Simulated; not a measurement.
## YbSi2 (P6/mmm): vibrational entropy S against temperature, fitted and tested on a withheld row

System: YbSi2 (P6/mmm), 1 Yb and 2 Si in the cell. Cell as run: a = 4.002, b = 4.002, c = 3.811 Å, angles 90.0, 90.0, 120.0°, 3 atoms. From the study “YbSi2 (P6/mmm): phonons and vibrational spectra”.

Method: DFT PBEsol, scalar-relativistic, plane waves, PAW. Settings shared by all rows: cutoff 420 eV, 12×12×12 k-mesh, 3×3×4 q-mesh, Methfessel-Paxton occupations, smearing width 0.2 eV. The program's warnings: eigensolver not converged and phonon interpolation lacks quadrupole term. The phonon runs are without spin polarisation, although Yb often carries a moment. The 4f shell is treated without a U, so valence and screening may be off. Spin-orbit coupling is left out, which can matter for the heavy elements here. A phonon run warned that its eigensolver left some bands unconverged in a pass. These are harmonic frequencies at zero temperature: anharmonic shifts, linewidths and thermal expansion are left out.

Harmonic thermodynamic functions per atom, from the density of states. Interpolated from a 3×3×4 q mesh.

Computed values, one withheld:

```
temperature (K)  vibrational entropy S (J/mol-atom/K)
              0                                  0.00
             50                                  2.85
            100                                  9.53
            200                                 21.05
            300                                 29.58
            400                                 36.14
            500                                     ?
            600                                 45.78
            700                                 49.52
            800                                 52.78
            900                                 55.67
           1000                                 58.27
```

**Question.** Fit the rows given and predict the vibrational entropy S at temperature = 500 K.

**Law.** At high temperature the harmonic entropy is S = 3R [ln(T/θ₀) + 1] + b/T², with kθ₀ the geometric mean of ħω, so S − 3R ln T is a straight line in 1/T² (3R = 24.943 J/(mol K), T in K). Only rows from 300 K up are used. In symbols, S − 3R ln T = c0 + c1 (10⁴/T²), with vibrational entropy S in J/mol-atom/K.

**Fit.** Least squares on 7 rows: the means are 0.0371096 for 10⁴/T² and -113.666 for S − 3R ln T; the sums about the means are Sxx = 0.00829651 and Sxy = 0.110543. So c1 = Sxy/Sxx = 13.324 and c0 = -113.666 − c1 × 0.0371096 = -114.16.

```
temperature (K)    10⁴/T²  S − 3R ln T  computed     fit  computed − fit
            300   0.11111    -112.6917     29.58  29.592          -0.012
            400    0.0625    -113.3075     36.14  36.120           0.020
            600  0.027778    -113.7812     45.78  45.771           0.009
            700  0.020408    -113.8862     49.52  49.518           0.002
            800  0.015625    -113.9569     52.78  52.785          -0.005
            900  0.012346    -114.0049     55.67  55.679          -0.009
           1000      0.01    -114.0329     58.27  58.276          -0.006
```

The intercept is 3R (1 − ln θ₀), so θ₀ = exp(1 − c0/3R) = 264 K, or 184 cm⁻¹.

**Prediction.** At temperature = 500 K, 10⁴/T² = 0.04, the fit gives S − 3R ln T = -113.6270, so the law predicts 41.386 J/mol-atom/K. The computed value is 41.40 J/mol-atom/K, 0.014 above the prediction (under 0.1 % of it). The row lies between fitted rows, so this is an interpolation.

Cost of the run (DFPT phonons, PBEsol, YbSi2, 3 atoms, k-mesh 12×12×12, cutoff 420 eV, q-mesh 3×3×4): 3.4 min of wall time on 8 threads of Intel Xeon Platinum 8488C (Sapphire Rapids), shared host.

[Logs are printed without paths, hosts, clocks, repeated set-up lines and the standing remarks that a program may print on its own settings, such as how far it seeks lower states.]

[Hosts, paths, dates, database ids (printed as entryN), source tags and the programs' standing remarks are cut or masked in the printed files.]
